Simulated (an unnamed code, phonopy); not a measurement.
## Ir (Iridium, Fm-3m): a volume series of phonon spectra

Symmetry: Fm-3m, No. 225, cubic system. Conventional cell: a = 3.830 Å, b = 3.830 Å, c = 3.830 Å, α = 90.00°, β = 90.00°, γ = 90.00°. Nearest to Ir lie 12 Ir at 2.71 Å.

```
Ir
1.0
     0.00000    1.91476    1.91476
     1.91476    0.00000    1.91476
     1.91476    1.91476    0.00000
Ir
1
Direct
  0.00000 0.00000 0.00000
```

- method: DFT PBEsol, scalar-relativistic, plane waves, PAW; PAW set soft_1
- program: the unnamed code and phonopy 4.10.0
- settings of one run: cutoff 420 eV, 20×20×20 k-mesh, Methfessel-Paxton occupations, smearing width 0.2 eV, search for lower states off, 4×4×4 q-mesh, PAW set soft 1
- cost: 14 runs, 7.4 min in all on 8 threads of Arm Neoverse V2, shared host (the runs of this entry)
- notes: The database entry behind the starting cell differs from later determinations by our own check (0.1 to 0.3 % short, probably kX units). The fit leaves out the electrons’ free energy, which adds to C_P and to the expansion of a metal at high temperature.
- volume expansion coefficient at 300 K: 18.49 1e-6/K
- isothermal bulk modulus at 300 K: 374.8 GPa
- C_P at 300 K: 24.23 J/mol-atom/K
- Grüneisen parameter at 300 K: 2.469
- mean mode Grüneisen parameter at 300 K: 2.44

Near room temperature Iridium expands by 18.5 × 10⁻⁶/K in volume by PBEsol, with C_P = 24.2 J/(mol K) per mole of atoms and B_T = 375 GPa. The q-mesh is coarse, and the expansion can converge slowly with it.

[Logs are printed without paths, hosts, clocks, repeated set-up lines and the standing remarks that a program may print on its own settings, such as how far it seeks lower states.]

[Hosts, paths, dates, database ids (printed as entryN), source tags and the programs' standing remarks are cut or masked in the printed files.]

[A step with changed settings may run another functional than the one named; its input shows which.]
